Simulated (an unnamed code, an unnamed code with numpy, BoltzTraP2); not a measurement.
## Strain and the band edges of AlGaN2

Wanted: volume and shear deformation potentials of AlGaN2, with elastic constants from the same runs. The cell was relaxed beforehand at this level; its volume lies 2.5 % under that of the starting entry.

Program: the unnamed code. Level of theory: DFT LDA, scalar-relativistic, plane waves, PAW. Results are calculated unless marked as measured.

Report form: the programs' logs are mostly left out.

**1. The starting structure**

It takes space group P-4m2 (No. 115, tetragonal). The conventional cell has a = 3.115 Å, b = 3.115 Å, c = 4.384 Å, α = 90.00°, β = 90.00°, γ = 90.00°. Nearest to Al lie 4 N at 1.88 Å. Nearest to Ga lie 4 N at 1.93 Å. Nearest to N lie 2 Al at 1.88 Å and 2 Ga at 1.93 Å. Farther neighbours and most contacts between anions are not listed.

As a file:

```cif
data_structure
_symmetry_space_group_name_H-M 'P-4m2'
_symmetry_Int_Tables_number 115
_cell_length_a 3.1153
_cell_length_b 3.1153
_cell_length_c 4.3843
_cell_angle_alpha 90.000
_cell_angle_beta 90.000
_cell_angle_gamma 90.000
_cell_volume 42.55
loop_
_atom_site_label
_atom_site_type_symbol
_atom_site_symmetry_multiplicity
_atom_site_Wyckoff_symbol
_atom_site_fract_x
_atom_site_fract_y
_atom_site_fract_z
_atom_site_occupancy
Al1 Al 1 c 0.50000 0.50000 0.50000 1
Ga1 Ga 1 a 0.00000 0.00000 0.00000 1
N1 N 2 g 0.50000 0.00000 0.74005 1
```

**2. Tighter thresholds**

The runs that follow take small differences, which need a base closer to rest than an ordinary relaxation gives.

Contents of input.yaml:

```yaml
crystal:
  lattice:
    - [3.1152864404, 0.0, 0.0]
    - [0.0, 3.1152864404, 0.0]
    - [0.0, 0.0, 4.3843303939]
  atoms:
    - { symbol: Al, position: [0.5, 0.5, 0.5] }
    - { symbol: Ga, position: [0.0, 0.0, 0.0] }
    - { symbol: "N", position: [0.5, 0.0, 0.740051333] }
    - { symbol: "N", position: [0.0, 0.5, 0.259948667] }
kpoints:
  mp_grid: { grid: [8, 8, 6] }
hamiltonian:
  xc: lda
scf:
  occupations: { method: fixed }
output:
  forces: true
  stress: true
  eigenvalues: true
relax:
  adjacent_minimum: "off"
  f_tol: 0.001
  max_steps: 60
  cell: { stress_tol: 0.01 }
```

Run with:

```console
dft run input.yaml --threads 2 --pin off --max-ram 5120MiB --backend cpu --events-out ev --progress --plain --runs-dir out
```

The job ended after 4.2 s (2 threads of Arm Neoverse V2, shared host; peak memory 0.35 GiB; 8.1 s of CPU time).

Little changed from the start: no atom moved by 0.005 Å and no cell edge by 0.1 %.

Numbers from this step:

```
free energy                         : -4971.8918 eV
pressure                            : -0.006500 GPa
energy per atom                     : -1242.9730 eV
volume per atom                     : 10.64 Å³
VBM k                               : 0, 0, 0
CBM k                               : 0, 0, 0
gap on the ground-state mesh        : 3.055 eV
direct gap on the ground-state mesh : 3.055 eV
```

**3. Effective masses**

The curvature is taken from levels at small steps around each extremum, in 13 directions and at two step lengths.

input.yaml, the sections that differ from step 2:

```yaml
scf:
  occupations: { method: gaussian, width: 0.01 }
  n_extra_bands: 10
output:
  eigenvalues: true
  eigenstates:
    kpoints:
      - [0.0, 0.0, 0.0]
      - [0.003966506, 0.0, 0.0]
      - [0.0, 0.003966506, 0.0]
      - [0.0, 0.0, 0.005582303]
      - [0.002804743, 0.002804743, 0.0]
      - [0.002804743, -0.002804743, 0.0]
      - [0.002804743, 0.0, 0.003947284]
      - [0.002804743, 0.0, -0.003947284]
      [... 204 more points cut here ...]
checkpoint:
  read: start.run
  write: ck
  compress: false
  write_wavefunctions: false
  write_every: 100000
# crystal, kpoints, hamiltonian: as in step 2
# relax: removed
```

Elapsed: 8.3 s, on 2 threads; peak memory 0.35 GiB.

This step gave:

- gap: 3.055 eV
- least direct gap at the extrema: 3.055 eV

Principal masses from central differences at 0.008 and 0.03 1/Å; none where several bands meet, where no mass tensor could be fitted or where the gap at the point is too small for a parabola. Band extrema:

```tsv
band	point	k1	k2	k3	valleys in the zone	degeneracy	E - E_VBM (eV)	direct gap there (eV)	m1 (m_e)	m2 (m_e)	m3 (m_e)	DOS mass of one valley (m_e)	conductivity mass (m_e)	non-parabolicity (1/eV)
conduction	Γ	0	0	0	1	1	3.055	3.055	0.246	0.246	0.391	0.287	0.28	-
conduction	M	-0.5	-0.5	0	1	2	3.261	5.577	-	-	-	-	-	-
valence	Γ	0	0	0	1	2	0	3.055	-	-	-	-	-	-
valence	R	0	-0.5	-0.5	2	1	-0.5972	5.917	-	-	-	-	-	-
```

The refined gap is 3.055 eV, within a few meV of the value on the ground-state mesh.

**4. Strained cell: uniform, +0.5 %**

Uniform scaling of the cell gives the volume potentials and the stiffness against it.

The cell differs from the one that the last finished run ended in (a 3.115 → 3.131 Å, b 3.115 → 3.131 Å, c 4.384 → 4.406 Å).

Contents of input.yaml:

```yaml
crystal:
  lattice:
    - [3.1308628726, 0.0, 0.0]
    - [0.0, 3.1308628726, 0.0]
    - [0.0, 0.0, 4.4062520459]
  atoms:
    - { symbol: Al, position: [0.5, 0.5, 0.5] }
    - { symbol: Ga, position: [0.0, 0.0, 0.0] }
    - { symbol: "N", position: [0.5, 0.0, 0.740051333] }
    - { symbol: "N", position: [0.0, 0.5, 0.259948667] }
kpoints:
  mp_grid: { grid: [6, 6, 4] }
hamiltonian:
  xc: lda
scf:
  occupations: { method: gaussian, width: 0.01 }
  n_extra_bands: 8
output:
  forces: true
  stress: true
  eigenvalues: true
  eigenstates: { kpoints: [[0.0, 0.0, 0.0], [0.5, 0.5, 0.0], [0.0, 0.0, 0.0]] }
  write_potential: true
  volumetric_format: npy
relax:
  adjacent_minimum: "off"
  f_tol: 0.002
  max_steps: 30
```

It took 2.6 s on 2 threads; peak memory 0.33 GiB; 5 s of CPU time.

Hardly anything moved in the relaxation; the energy changed by under 0.2 meV an atom.

A gap read on the k-mesh alone can miss the band edges.

From the run's Fermi level; bands 1 to 13 are filled. Levels at the listed points:

```tsv
k1	k2	k3	band 11 (eV)	band 12 (eV)	band 13 (eV)	band 14 (eV)	band 15 (eV)	band 16 (eV)
0	0	0	-1.686	-1.471	-1.471	1.471	2.018	6.025
0.5	0.5	0	-3.774	-3.774	-3.755	1.784	1.784	4.796
0	0	0	-1.686	-1.471	-1.471	1.471	2.018	6.025
```

The pressure is -3.01 GPa.

**5. Strained cell: uniform, -0.5 %**

The opposite sign, so that central differences cancel the even orders.

The cell differs from the one that the last finished run ended in (a 3.131 → 3.100 Å, b 3.131 → 3.100 Å, c 4.406 → 4.362 Å).

Edit input.yaml of step 4 so:

```diff
@@ -2,5 +2,5 @@
   lattice:
-    - [3.1308628726, 0.0, 0.0]
-    - [0.0, 3.1308628726, 0.0]
-    - [0.0, 0.0, 4.4062520459]
+    - [3.0997100082, 0.0, 0.0]
+    - [0.0, 3.0997100082, 0.0]
+    - [0.0, 0.0, 4.3624087419]
   atoms:
```

It took 3.6 s on 2 threads; peak memory 0.33 GiB.

No atom moved by 0.005 Å in the relaxation.

From the run's Fermi level; bands 1 to 13 are filled. Levels at the listed points:

```tsv
k1	k2	k3	band 11 (eV)	band 12 (eV)	band 13 (eV)	band 14 (eV)	band 15 (eV)	band 16 (eV)
0	0	0	-1.818	-1.583	-1.583	1.583	1.936	6.083
0.5	0.5	0	-3.957	-3.957	-3.933	1.682	1.682	4.857
0	0	0	-1.818	-1.583	-1.583	1.583	1.936	6.083
```

The pressure is 3.19 GPa.

**6. Strained cell: along x, +0.5 %**

A stretch along x gives the potentials and stresses for that axis.

The cell differs from the one that the last finished run ended in (a 3.100 → 3.131 Å, b 3.100 → 3.115 Å, c 4.362 → 4.384 Å).

Edit input.yaml of step 5 so:

```diff
@@ -2,5 +2,5 @@
   lattice:
-    - [3.0997100082, 0.0, 0.0]
-    - [0.0, 3.0997100082, 0.0]
-    - [0.0, 0.0, 4.3624087419]
+    - [3.1308628726, 0.0, 0.0]
+    - [0.0, 3.1152864404, 0.0]
+    - [0.0, 0.0, 4.3843303939]
   atoms:
```

Run time: 8.7 s. Hardware: 2 threads; peak memory 0.35 GiB.

Hardly anything moved in the relaxation; the energy changed by under 0.2 meV an atom.

From the run's Fermi level; bands 1 to 13 are filled. Levels at the listed points:

```tsv
k1	k2	k3	band 11 (eV)	band 12 (eV)	band 13 (eV)	band 14 (eV)	band 15 (eV)	band 16 (eV)
0	0	0	-1.73	-1.538	-1.5	1.5	1.974	6.011
0.5	0.5	0	-3.837	-3.833	-3.814	1.745	1.75	4.825
0	0	0	-1.73	-1.538	-1.5	1.5	1.974	6.011
```

**7. Strained cell: along x, -0.5 %**

The cell differs from the one that the last finished run ended in (a 3.131 → 3.100 Å).

Edit input.yaml of step 6 so:

```diff
@@ -2,3 +2,3 @@
   lattice:
-    - [3.1308628726, 0.0, 0.0]
+    - [3.0997100082, 0.0, 0.0]
     - [0.0, 3.1152864404, 0.0]
```

Run time: 7.1 s. Hardware: 2 threads; peak memory 0.35 GiB.

No atom moved by 0.005 Å in the relaxation.

From the run's Fermi level; bands 1 to 13 are filled. Levels at the listed points:

```tsv
k1	k2	k3	band 11 (eV)	band 12 (eV)	band 13 (eV)	band 14 (eV)	band 15 (eV)	band 16 (eV)
0	0	0	-1.791	-1.573	-1.534	1.534	1.96	6.081
0.5	0.5	0	-3.916	-3.912	-3.89	1.697	1.702	4.81
0	0	0	-1.791	-1.573	-1.534	1.534	1.96	6.081
```

**8. Strained cell: along z, +0.5 %**

A stretch along z gives the potentials and stresses for that axis.

The cell differs from the one that the last finished run ended in (a 3.100 → 3.115 Å, c 4.384 → 4.406 Å).

Edit input.yaml of step 7 so:

```diff
@@ -2,5 +2,5 @@
   lattice:
-    - [3.0997100082, 0.0, 0.0]
+    - [3.1152864404, 0.0, 0.0]
     - [0.0, 3.1152864404, 0.0]
-    - [0.0, 0.0, 4.3843303939]
+    - [0.0, 0.0, 4.4062520459]
   atoms:
```

The job ended after 3.7 s (2 threads; peak memory 0.33 GiB).

From the run's Fermi level; bands 1 to 13 are filled. Levels at the listed points:

```tsv
k1	k2	k3	band 11 (eV)	band 12 (eV)	band 13 (eV)	band 14 (eV)	band 15 (eV)	band 16 (eV)
0	0	0	-1.745	-1.505	-1.505	1.505	2.004	6.096
0.5	0.5	0	-3.852	-3.852	-3.83	1.736	1.736	4.783
0	0	0	-1.745	-1.505	-1.505	1.505	2.004	6.096
```

**9. Strained cell: along z, -0.5 %**

The cell differs from the one that the last finished run ended in (c 4.406 → 4.362 Å).

Edit input.yaml of step 8 so:

```diff
@@ -4,3 +4,3 @@
     - [0.0, 3.1152864404, 0.0]
-    - [0.0, 0.0, 4.4062520459]
+    - [0.0, 0.0, 4.3624087419]
   atoms:
```

Wall time 3.7 s (2 threads); peak memory 0.33 GiB; 7 s of CPU time.

From the run's Fermi level; bands 1 to 13 are filled. Levels at the listed points:

```tsv
k1	k2	k3	band 11 (eV)	band 12 (eV)	band 13 (eV)	band 14 (eV)	band 15 (eV)	band 16 (eV)
0	0	0	-1.757	-1.549	-1.549	1.549	1.951	6.013
0.5	0.5	0	-3.878	-3.878	-3.857	1.73	1.73	4.872
0	0	0	-1.757	-1.549	-1.549	1.549	1.951	6.013
```

**10. Deformation potentials**

Levels of different cells share no zero. Differences between bands need none; single edges are taken against the potential at the nuclei.

This step: DFT LDA, scalar-relativistic, plane waves, PAW (unnamed code with numpy post-processing).

Numbers from this step:

```
modulus for uniform scaling (Voigt)     : 206.7 GPa
conduction volume potential             : -6.026 eV, from the electrostatic potential at the nuclei
valence volume potential                : 1.456 eV, from the electrostatic potential at the nuclei
longitudinal constants                  : 403.4, 403.4, 289.7 GPa, along x, y and z of the run's Cartesian frame, ions relaxed
effective acoustic potentials           : 6.01, 3.43 eV, electrons and holes, as the scattering model takes them: the volume part, with a shear part where a uniaxial potential or b and d were obtained; below cubic symmetry the r.m.s. over the strain directions that were run, each counted once
bulk modulus                            : 206.7 GPa
volume deformation potential of the gap : -7.482 eV, dE_gap/dlnV
pressure coefficient of the gap         : 36.3 meV/GPa
```

Central differences at +-0.005; hydro per unit volume strain; mean over a degenerate set; potential at the nuclei: smooth potential under a Gaussian of 0.2 Å, mean over atoms; neither reference gives absolute potentials. Deformation, by row:

```tsv
strain	band	point	kx (Å⁻¹)	ky (Å⁻¹)	kz (Å⁻¹)	dE/d(strain), from the electrostatic potential at the nuclei (eV)	the same from the deepest semicore band (eV)	lowest branch less the mean (eV)	highest branch less the mean (eV)
hydro	conduction	Γ	0	0	0	-6.026	-	-	-
hydro	conduction	M	-1.008	-1.008	0	1.102	-	0	0
hydro	valence	Γ	0	0	0	1.456	-	0	0
xx	conduction	Γ	0	0	0	-6.053	-	-	-
xx	conduction	M	-1.008	-1.008	0	2.121	-	-0.468	0.468
xx	valence	Γ	0	0	0	0.781	-	-3.893	3.893
zz	conduction	Γ	0	0	0	-5.963	-	-	-
zz	conduction	M	-1.008	-1.008	0	-0.946	-	0	0
zz	valence	Γ	0	0	0	2.79	-	0	0
```

One per cent more volume, by uniform scaling, moves the gap of 3.05 eV by -75 meV.

**11. Results**

| Quantity | Value |
| --- | --- |
| modulus for uniform scaling (Voigt) | 206.7 GPa |
| conduction volume potential | -6.026 eV, from the electrostatic potential at the nuclei |
| valence volume potential | 1.456 eV, from the electrostatic potential at the nuclei |
| longitudinal constants | 403.4, 403.4, 289.7 GPa, along x, y and z of the run's Cartesian frame, ions relaxed |
| effective acoustic potentials | 6.01, 3.43 eV, electrons and holes, as the scattering model takes them: the volume part, with a shear part where a uniaxial potential or b and d were obtained; below cubic symmetry the r.m.s. over the strain directions that were run, each counted once |
| bulk modulus | 206.7 GPa |
| volume deformation potential of the gap | -7.482 eV, dE_gap/dlnV |
| pressure coefficient of the gap | 36.3 meV/GPa |

The gap changes by -7.48 eV per unit of uniform volume strain, and by 36 meV per GPa of hydrostatic pressure. Uniform shrinking of the cell opens the gap. Differences between bands need no reference. Shifts of a single edge depend on the reference, and the one used here is not absolute. The order of the valleys is fragile: by their volume potentials in LDA the M valley drops below the Γ valley at a volume change of about -2.9 %. Spin–orbit coupling is left out, which can shift and split bands of the heavier elements. Heavy hole masses rest on level differences of a few meV, which the changing plane-wave count disturbs at this cutoff; they can be off by a quarter.

[Launcher and loader lines and one remark on files are left out of these logs.]

[Logs are printed without paths, hosts, clocks, repeated set-up lines and the standing remarks that a program may print on its own settings, such as how far it seeks lower states.]

[Hosts, paths, dates, database ids (printed as entryN), source tags and the programs' standing remarks are cut or masked in the printed files.]
